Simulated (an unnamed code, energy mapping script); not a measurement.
## SrCo2As2: exchange couplings from total energies

Aim: the exchange couplings of SrCo2As2 from the energies of a few collinear orders, and the ordering temperature that they give.

Method: PBE; plane waves, collinear spin, no spin–orbit coupling, in the unnamed code.

This is a report of a sequence of runs, with most program output left out.

### 1. Set-up

It takes space group I4/mmm (No. 139, tetragonal). Conventional cell: a = 3.982 Å, b = 3.982 Å, c = 11.449 Å, α = 90.00°, β = 90.00°, γ = 90.00°. Sr has 8 As at 3.29 Å and 8 Co at 3.49 Å nearest. Nearest to Co lie 4 As at 2.30 Å and 4 Co at 2.82 Å and 4 Sr at 3.49 Å. As has 4 Co at 2.30 Å and 4 Sr at 3.29 Å nearest. Farther neighbours are not listed.

Coordinates:

```cif
data_structure
_symmetry_space_group_name_H-M 'P 1'
_symmetry_Int_Tables_number 1
_cell_length_a 6.3792
_cell_length_b 6.3792
_cell_length_c 6.3792
_cell_angle_alpha 143.632
_cell_angle_beta 143.632
_cell_angle_gamma 52.378
_cell_volume 90.75
loop_
_atom_site_label
_atom_site_type_symbol
_atom_site_fract_x
_atom_site_fract_y
_atom_site_fract_z
_atom_site_occupancy
Sr1 Sr 0.00000 0.00000 0.00000 1
Co2 Co 0.75000 0.25000 0.50000 1
Co3 Co 0.25000 0.75000 0.50000 1
As4 As 0.35135 0.35135 0.00000 1
As5 As 0.64865 0.64865 0.00000 1
```

The cell comes from a database of computed structures, and need not be the one that the compound takes in experiment.

A plain semilocal functional is the cheapest rung. It tends to spread open shells too far.

### 2. Probe run

One run in the crystal's own cell, under PBE with U = 3.15 eV on Co d, ortho-atomic projectors, shows which elements keep a moment. Transition or f elements with 0.3 μB or more enter the spin model; moments induced on other atoms do not.

Input file input.yaml:

```yaml
crystal:
  lattice:
    - [-1.990757298, 1.990757298, 5.724363181]
    - [1.990757298, -1.990757298, 5.724363181]
    - [1.990757298, 1.990757298, -5.724363181]
  atoms:
    - { symbol: Sr, position: [0.0, 0.0, 0.0] }
    - { symbol: Co, position: [0.75, 0.25, 0.5], spin: 2.0 }
    - { symbol: Co, position: [0.25, 0.75, 0.5], spin: 2.0 }
    - { symbol: As, position: [0.35135471, 0.35135471, 0.0] }
    - { symbol: As, position: [0.64864529, 0.64864529, 0.0] }
magnetization:
  spin_polarized: true
kpoints:
  mp_grid: { grid: [11, 11, 11] }
hamiltonian:
  xc: pbe
  hubbard:
    sites: [{ species: Co, l: d, u_eff: 3.15 }]
    projectors: ortho-atomic
scf:
  occupations: { method: fermi_dirac, width: 0.1 }
output:
  eigenvalues: true
```

Launch:

```bash
$ dft run input.yaml --threads 4 --pin off --max-ram 8192MiB --backend cpu --events-out ev --progress --plain --runs-dir out
```

It took 8.8 min on 4 threads of Arm Neoverse V1, shared host; peak memory 5.9 GiB.

Spin moment in the sphere by atom:

```
atom  spin moment in the sphere (μB)
 Sr1                           0.006
 Co2                           0.706
 Co3                           0.706
 As4                          -0.010
 As5                          -0.010
```

The run ends ferromagnetic; Co carries the moments.

### 3. Order 1: parallel, cell A of 5 atoms

Each cell gets its own parallel run on the same mesh, so that most of the mesh error cancels in the differences.

This run holds the same structure in another cell (a 6.379 → 3.982 Å, b 6.379 → 3.982 Å, α 143.6 → 108.2°, β 143.6 → 108.2°, γ 52.4 → 90.0°).

Input file input.yaml:

```yaml
crystal:
  lattice:
    - [0.0, -3.981514596, 0.0]
    - [3.981514596, 0.0, 0.0]
    - [-1.990757298, 1.990757298, 5.724363181]
  atoms:
    - { symbol: Sr, position: [0.0, 0.0, 0.0] }
    - { symbol: Co, position: [0.75, 0.25, 0.5], spin: 2.0 }
    - { symbol: Co, position: [0.25, 0.75, 0.5], spin: 2.0 }
    - { symbol: As, position: [0.35135471, 0.35135471, 0.70270942] }
    - { symbol: As, position: [0.64864529, 0.64864529, 0.29729058] }
magnetization:
  spin_polarized: true
kpoints:
  mp_grid: { grid: [8, 8, 8] }
hamiltonian:
  xc: pbe
scf:
  occupations: { method: fermi_dirac, width: 0.1 }
output:
  eigenvalues: true
  write_density: true
  write_potential: true
  elf: true
  volumetric_format: npy
```

The job ended after 14 s (4 threads; peak memory 0.66 GiB; 53 s of CPU time).

Spin moment in the sphere by atom:

```
atom  spin moment in the sphere (μB)
 Sr1                           0.010
 Co2                           0.533
 Co3                           0.533
 As4                           0.003
 As5                           0.003
```

The run ends ferromagnetic.

Spin density in the ac plane of the conventional cell at fractional y = 0.000, with atoms of Sr and Co and As within 0.2 Å of it.

Values in e/Å³, 24 rows by 14 columns, each cell a mean:
```
0.0 0.0 0.0 0.0 0.0 0.0 0.0 0.0 0.0 0.0 0.0 0.0 0.0 0.0
0.0 0.0 0.0 0.0 0.0 0.0 0.0 0.0 0.0 0.0 0.0 0.0 0.0 0.0
0.0 0.0 0.0 0.0 0.0 0.0 0.0 0.0 0.0 0.0 0.0 0.0 0.0 0.0
0.0 0.0 0.0 0.0 0.0 0.0 0.0 0.0 0.0 0.0 0.0 0.0 0.0 0.0
0.0 0.0 0.0 0.0 0.0 0.0 0.1 0.1 0.0 0.0 0.0 0.0 0.0 0.0
0.0 0.0 0.0 0.0 0.0 0.2 0.9 1.4 0.5 0.1 0.0 0.0 0.0 0.0
0.0 0.0 0.0 0.0 0.0 0.1 0.5 0.7 0.3 0.0 0.0 0.0 0.0 0.0
0.0 0.0 0.0 0.0 0.0 0.0 0.0 0.0 0.0 0.0 0.0 0.0 0.0 0.0
0.0 0.0 0.0 0.0 0.0 0.0 0.0 0.0 0.0 0.0 0.0 0.0 0.0 0.0
0.0 0.0 0.0 0.0 0.0 0.0 0.0 0.0 0.0 0.0 0.0 0.0 0.0 0.0
0.0 0.0 0.0 0.0 0.0 0.0 0.0 0.0 0.0 0.0 0.0 0.0 0.0 0.0
0.0 0.0 0.0 0.0 0.0 0.0 0.0 0.0 0.0 0.0 0.0 0.0 0.0 0.0
0.0 0.0 0.0 0.0 0.0 0.0 0.0 0.0 0.0 0.0 0.0 0.0 0.0 0.0
0.0 0.0 0.0 0.0 0.0 0.0 0.0 0.0 0.0 0.0 0.0 0.0 0.0 0.0
0.0 0.0 0.0 0.0 0.0 0.0 0.0 0.0 0.0 0.0 0.0 0.0 0.0 0.0
0.0 0.0 0.0 0.0 0.0 0.0 0.0 0.0 0.0 0.0 0.0 0.0 0.0 0.0
0.0 0.0 0.0 0.0 0.0 0.0 0.1 0.1 0.0 0.0 0.0 0.0 0.0 0.0
0.0 0.0 0.0 0.0 0.0 0.2 0.9 1.4 0.5 0.1 0.0 0.0 0.0 0.0
0.0 0.0 0.0 0.0 0.0 0.1 0.5 0.7 0.3 0.0 0.0 0.0 0.0 0.0
0.0 0.0 0.0 0.0 0.0 0.0 0.0 0.0 0.0 0.0 0.0 0.0 0.0 0.0
0.0 0.0 0.0 0.0 0.0 0.0 0.0 0.0 0.0 0.0 0.0 0.0 0.0 0.0
0.0 0.0 0.0 0.0 0.0 0.0 0.0 0.0 0.0 0.0 0.0 0.0 0.0 0.0
0.0 0.0 0.0 0.0 0.0 0.0 0.0 0.0 0.0 0.0 0.0 0.0 0.0 0.0
0.0 0.0 0.0 0.0 0.0 0.0 0.0 0.0 0.0 0.0 0.0 0.0 0.0 0.0
```
Columns run along a (4.0 Å), rows up along c (11.4 Å), edges of the conventional cell, whose origin can differ from the input's. Atoms in or near the plane, at fractional coordinates: Sr at (0.00, 0.00), Co at (0.50, 0.75), Co at (0.50, 0.25), As at (0.00, 0.35), As at (0.00, 0.65).

ELF in the ac plane of the conventional cell at fractional y = 0.000, with atoms of Sr and Co and As within 0.2 Å of it. It is the smooth field of the valence electrons, not physical close to the nuclei.

Ten even steps from '_' (0.04) to '@' (0.92), each cell a mean:
```
==##%%##::__________==%%%%**
%%##**::____....____..==##%%
::..____....::::::..____....
______..................____
..........::--==::..........
==----..::++@@@@##--..::--==
++++++--::==##%%**--::==++++
::--++++--::::::::::==**==::
::::++**++--::::::==****==::
++****##**==::::--++**##**++
####**++==::......::==****##
------::..__________..::----
++====--..________..::--==++
######**++--....::--++######
--==******==--::--++****++==
..::++**++--::..::==****==..
--==++++--::--==--::--++++==
++++==::::++@@@@##--::--++++
----::....==##%%**--....::--
............::::::..........
______....::::::::::..______
==--::____..::::....__..::==
%%%%%%==..__________::**%%%%
::++%%%%--__________++%%%%--
```
Columns run along a (4.0 Å), rows up along c (11.4 Å), edges of the conventional cell, whose origin can differ from the input's. Atoms in or near the plane, at fractional coordinates: Sr at (0.00, 0.00), Co at (0.50, 0.75), Co at (0.50, 0.25), As at (0.00, 0.35), As at (0.00, 0.65).

### 4. Run 2 (compensated +−; cell A, 5 atoms)

Reversing part of the moments probes the couplings between the two sets.

Edit input.yaml of step 3 so:

```diff
@@ -8,3 +8,3 @@
     - { symbol: Co, position: [0.75, 0.25, 0.5], spin: 2.0 }
-    - { symbol: Co, position: [0.25, 0.75, 0.5], spin: 2.0 }
+    - { symbol: Co, position: [0.25, 0.75, 0.5], spin: -2.0 }
     - { symbol: As, position: [0.35135471, 0.35135471, 0.70270942] }
```

The job ended after 31 s (4 threads; peak memory 0.66 GiB; 2 min of CPU time).

Spin moment in the sphere by atom:

```
atom  spin moment in the sphere (μB)
 Sr1                          -0.010
 Co2                          -0.533
 Co3                          -0.533
 As4                          -0.003
 As5                          -0.003
```

The run ends ferromagnetic, not as typed: a moment turned or collapsed in the SCF or in the program's search for a lower state.

Spin density in the ac plane of the conventional cell at fractional y = 0.000, with atoms of Sr and Co and As within 0.2 Å of it.

Ten even steps from '0' (-1.4 e/Å³) to '9' (0.0 e/Å³), each cell a mean:
```
99999999999999
99999999999999
99999999999999
99999999999999
99999999999999
99999830699999
99999964899999
99999999999999
99999999999999
99999999999999
99999999999999
99999999999999
99999999999999
99999999999999
99999999999999
99999999999999
99999999999999
99999830699999
99999964899999
99999999999999
99999999999999
99999999999999
99999999999999
99999999999999
```
Columns run along a (4.0 Å), rows up along c (11.4 Å), edges of the conventional cell, whose origin can differ from the input's. Atoms in or near the plane, at fractional coordinates: Sr at (0.00, 0.00), Co at (0.50, 0.75), Co at (0.50, 0.25), As at (0.00, 0.35), As at (0.00, 0.65).

ELF in the ac plane of the conventional cell at fractional y = 0.000, with atoms of Sr and Co and As within 0.2 Å of it. It is the smooth field of the valence electrons, not physical close to the nuclei.

Ten even steps from '_' (0.04) to '@' (0.92), each cell a mean:
```
==##%%##::__________==%%%%**
%%##**::____....____..==##%%
::..____....::::::..____....
______..................____
..........::--==::..........
==----..::++@@@@##--..::--==
++++++--::==##%%**--::==++++
::--++++--::::::::::==**==::
::::++**++--::::::==****==::
++****##**==::::--++**##**++
####**++==::......::==****##
------::..__________..::----
++====--..________..::--==++
######**++--....::--++######
--==******==--::--++****++==
..::++**++--::..::==****==..
--==++++--::--==--::--++++==
++++==::::++@@@@##--::--++++
----::....==##%%**--....::--
............::::::..........
______....::::::::::..______
==--::____..::::....__..::==
%%%%%%==..__________::**%%%%
::++%%%%--__________++%%%%--
```
Columns run along a (4.0 Å), rows up along c (11.4 Å), edges of the conventional cell, whose origin can differ from the input's. Atoms in or near the plane, at fractional coordinates: Sr at (0.00, 0.00), Co at (0.50, 0.75), Co at (0.50, 0.25), As at (0.00, 0.35), As at (0.00, 0.65).

### 5. A changed input

The input is changed once more, to see how this run answers a poor choice.

Edit input.yaml of step 4 so:

```diff
@@ -14,3 +14,3 @@
 kpoints:
-  mp_grid: { grid: [8, 8, 8] }
+  mp_grid: { grid: [8, 8, 8], kspacing: 0.3 }
 hamiltonian:
@@ -19,7 +19,4 @@
   occupations: { method: fermi_dirac, width: 0.1 }
+  max_iter: 80
 output:
   eigenvalues: true
-  write_density: true
-  write_potential: true
-  elf: true
-  volumetric_format: npy
```

The job ended after 0.06 s (4 threads; peak memory 0.085 GiB).

The input was rejected at the start.

The program's message: “Error: invalid value for `kpoints.mp_grid.kspacing`: mutually exclusive with `grid` — set one or the other”

The change that led to it: kpoints.mp_grid.kspacing = 0.3.

### 6. Run 3 (parallel; cell B, 10 atoms)

A new cell needs its own zero of energy.

Input file input.yaml:

```yaml
crystal:
  lattice:
    - [-3.981514596, 3.981514596, 0.0]
    - [3.981514596, 3.981514596, 0.0]
    - [1.990757298, -1.990757298, -5.724363181]
  atoms:
    - { symbol: Sr, position: [0.0, 0.0, 0.0] }
    - { symbol: Sr, position: [0.5, 0.5, 0.0] }
    - { symbol: Co, position: [0.0, 0.25, 0.5], spin: 2.0 }
    - { symbol: Co, position: [0.5, 0.75, 0.5], spin: 2.0 }
    - { symbol: Co, position: [0.5, 0.25, 0.5], spin: 2.0 }
    - { symbol: Co, position: [0.0, 0.75, 0.5], spin: 2.0 }
    - { symbol: As, position: [0.64864529, 0.0, 0.29729058] }
    - { symbol: As, position: [0.14864529, 0.5, 0.29729058] }
    - { symbol: As, position: [0.35135471, 0.0, 0.70270942] }
    - { symbol: As, position: [0.85135471, 0.5, 0.70270942] }
magnetization:
  spin_polarized: true
kpoints:
  mp_grid: { grid: [6, 6, 6] }
hamiltonian:
  xc: pbe
scf:
  occupations: { method: fermi_dirac, width: 0.1 }
output:
  eigenvalues: true
```

Run time: 51 s. Hardware: 4 threads; peak memory 1.5 GiB.

The run ends ferromagnetic. For each magnetic atom its energy differs from the parallel run of the first cell by 0.15 meV, an error that one common reference would have brought in.

### 7. Compensated +−−+ start in cell B (10 atoms)

Edit input.yaml of step 6 so:

```diff
@@ -9,4 +9,4 @@
     - { symbol: Co, position: [0.0, 0.25, 0.5], spin: 2.0 }
-    - { symbol: Co, position: [0.5, 0.75, 0.5], spin: 2.0 }
-    - { symbol: Co, position: [0.5, 0.25, 0.5], spin: 2.0 }
+    - { symbol: Co, position: [0.5, 0.75, 0.5], spin: -2.0 }
+    - { symbol: Co, position: [0.5, 0.25, 0.5], spin: -2.0 }
     - { symbol: Co, position: [0.0, 0.75, 0.5], spin: 2.0 }
```

The job ended after 15 min (4 threads; peak memory 5.1 GiB; 60 min of CPU time).

The run ends ferromagnetic, not as typed: a moment turned or collapsed in the SCF or in the program's search for a lower state.

### 8. Compensated +−+− start in cell B (10 atoms)

Edit input.yaml of step 7 so:

```diff
@@ -10,4 +10,4 @@
     - { symbol: Co, position: [0.5, 0.75, 0.5], spin: -2.0 }
-    - { symbol: Co, position: [0.5, 0.25, 0.5], spin: -2.0 }
-    - { symbol: Co, position: [0.0, 0.75, 0.5], spin: 2.0 }
+    - { symbol: Co, position: [0.5, 0.25, 0.5], spin: 2.0 }
+    - { symbol: Co, position: [0.0, 0.75, 0.5], spin: -2.0 }
     - { symbol: As, position: [0.64864529, 0.0, 0.29729058] }
```

Elapsed: 16 min, on 4 threads; peak memory 5.1 GiB.

The run was stopped unfinished when the time set aside for it ran out, so what it printed is not taken as a result.

### 9. Run 6 (uncompensated +++−; cell B, 10 atoms)

Edit input.yaml of step 8 so:

```diff
@@ -9,3 +9,3 @@
     - { symbol: Co, position: [0.0, 0.25, 0.5], spin: 2.0 }
-    - { symbol: Co, position: [0.5, 0.75, 0.5], spin: -2.0 }
+    - { symbol: Co, position: [0.5, 0.75, 0.5], spin: 2.0 }
     - { symbol: Co, position: [0.5, 0.25, 0.5], spin: 2.0 }
```

Wall time 2 min (4 threads); peak memory 1.5 GiB.

The run ends ferromagnetic, not as typed: a moment turned or collapsed in the SCF or in the program's search for a lower state.

### 10. Parallel start in cell C (10 atoms)

This run holds the same structure in another cell (a 5.631 → 3.982 Å, b 5.631 → 6.379 Å, c 6.379 → 7.963 Å, α 90.0 → 108.2°, β 116.2 → 90.0°, γ 90.0 → 108.2°).

Input file input.yaml:

```yaml
crystal:
  lattice:
    - [3.981514596, 0.0, 0.0]
    - [-1.990757298, 1.990757298, 5.724363181]
    - [0.0, -7.963029192, 0.0]
  atoms:
    - { symbol: Sr, position: [0.0, 0.0, 0.5] }
    - { symbol: Sr, position: [0.0, 0.0, 0.0] }
    - { symbol: Co, position: [0.25, 0.5, 0.375], spin: 2.0 }
    - { symbol: Co, position: [0.25, 0.5, 0.875], spin: 2.0 }
    - { symbol: Co, position: [0.75, 0.5, 0.625], spin: 2.0 }
    - { symbol: Co, position: [0.75, 0.5, 0.125], spin: 2.0 }
    - { symbol: As, position: [0.35135471, 0.70270942, 0.675677355] }
    - { symbol: As, position: [0.35135471, 0.70270942, 0.175677355] }
    - { symbol: As, position: [0.64864529, 0.29729058, 0.824322645] }
    - { symbol: As, position: [0.64864529, 0.29729058, 0.324322645] }
magnetization:
  spin_polarized: true
kpoints:
  mp_grid: { grid: [8, 8, 4] }
hamiltonian:
  xc: pbe
scf:
  occupations: { method: fermi_dirac, width: 0.1 }
output:
  eigenvalues: true
```

The job ended after 80 s (4 threads; peak memory 1.9 GiB).

The run ends ferromagnetic. For each magnetic atom its energy differs from the parallel run of the first cell by 0.00 meV, an error that one common reference would have brought in.

### 11. Run 8 (compensated +−+−; cell C, 10 atoms)

Edit input.yaml of step 10 so:

```diff
@@ -9,5 +9,5 @@
     - { symbol: Co, position: [0.25, 0.5, 0.375], spin: 2.0 }
-    - { symbol: Co, position: [0.25, 0.5, 0.875], spin: 2.0 }
+    - { symbol: Co, position: [0.25, 0.5, 0.875], spin: -2.0 }
     - { symbol: Co, position: [0.75, 0.5, 0.625], spin: 2.0 }
-    - { symbol: Co, position: [0.75, 0.5, 0.125], spin: 2.0 }
+    - { symbol: Co, position: [0.75, 0.5, 0.125], spin: -2.0 }
     - { symbol: As, position: [0.35135471, 0.70270942, 0.675677355] }
```

It took 13 min on 4 threads; peak memory 6.2 GiB; 50 min of CPU time.

The run ends ferromagnetic, not as typed: a moment turned or collapsed in the SCF or in the program's search for a lower state.

### 12. Mapping onto a Heisenberg model

Each energy difference is a sum of couplings weighted by the pairs that the order reverses. A few near shells are fitted to the differences by least squares. Energies are those extrapolated to zero occupation width, not the free energies F.

The orders side by side; each is measured from the parallel order in the same cell and on the same mesh:

```
                                                    order  atoms  energy (meV a magnetic atom)  moments (μB)  moments kept as typed
                                       parallel in cell A      5                          0.00          0.53                    yes
    compensated +− in cell A (typed; ended ferromagnetic)      5                          0.00          0.53                     no
                                       parallel in cell B     10                          0.00          0.53                    yes
  compensated +−−+ in cell B (typed; ended ferromagnetic)     10                          0.00          0.53                     no
uncompensated +++− in cell B (typed; ended ferromagnetic)     10                          0.00          0.53                     no
                                       parallel in cell C     10                          0.00          0.53                    yes
  compensated +−+− in cell C (typed; ended ferromagnetic)     10                          0.00          0.53                     no
```

No pair of orders in one cell converged with its signs kept, so no coupling can be fitted.

### 13. Summary of results

```yaml
couplings: not obtained
```

**Reading.** No pair of a parallel and an opposed order came out as typed: 1 of 8 runs did not finish, and those that did end ferromagnetic. That shows what these starts end on, not which order is the ground state.

[Logs and program files are shortened in this print: banners, set-up blocks, solver, clock and traceback lines can be left out without a mark of their own.]

[Logs are printed without paths, hosts, clocks, repeated set-up lines and the standing remarks that a program may print on its own settings, such as how far it seeks lower states.]

[Hosts, paths, dates, database ids (printed as entryN), source tags and the programs' standing remarks are cut or masked in the printed files.]

[Where a cell is said to come from a database of computed structures, the database is the Materials Project.]
